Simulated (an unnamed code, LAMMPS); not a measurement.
## Amorphous SiO1.8 (101 atoms): a reference run and its variants

Density of this cell: 2.24 g/cm³. The cell holds 101 atoms: 36 Si and 65 O. Cell: a = 11.501 Å, b = 11.501 Å, c = 11.501 Å, α = 90.0°, β = 90.0°, γ = 90.0°. 101 atoms (36 Si, 65 O) placed at random at 2.24 g/cm³, melted at 5000 K for 10 ps at fixed volume with the Tersoff Si-O potential (Munetoh et al., Comput. Mater. Sci. 39, 334 (2007)). Quenched from 5000 K to 700 K at 5 K/ps and fixed volume, annealed at 1400 K for 50 ps, held 5 ps.

Geometry: as built.

Reference run: Kohn-Sham DFT, PBE, PAW (set soft_2), plane waves (unnamed code), cutoff 420 eV, Γ point, fermi-dirac smearing of 0.025 eV.

| Property | Result |
| --- | --- |
| r.m.s. force component | 1.75 eV/Å |
| pressure | 3.338 GPa |
| gap (highest filled to lowest empty level) | 0.0492 eV |
| SCF cycles | 21 |
| time | 16 s on 8 threads of Arm Neoverse V2, shared host |

Variants, in no order:
A. support functions high
B. k-mesh 2×2×2
C. dispersion D3(BJ)+ATM

In doubt: the hybrid run may have settled on a false gap or state (in some of the runs), so the values of those runs are not to be relied on.

Q: Order the variants from the smallest to the largest r.m.s. change of the forces.

A, C, B.

```csv
variant,"Δ force, r.m.s. (meV/Å)",share of r.m.s. force (%)
A. support functions high,0.667,0.0381
C. dispersion D3(BJ)+ATM,15.2,0.867
B. k-mesh 2×2×2,64.6,3.69
```

[Logs are printed without paths, hosts, clocks, repeated set-up lines and the standing remarks that a program may print on its own settings, such as how far it seeks lower states.]

[Hosts, paths, dates, database ids (printed as entryN), source tags and the programs' standing remarks are cut or masked in the printed files.]
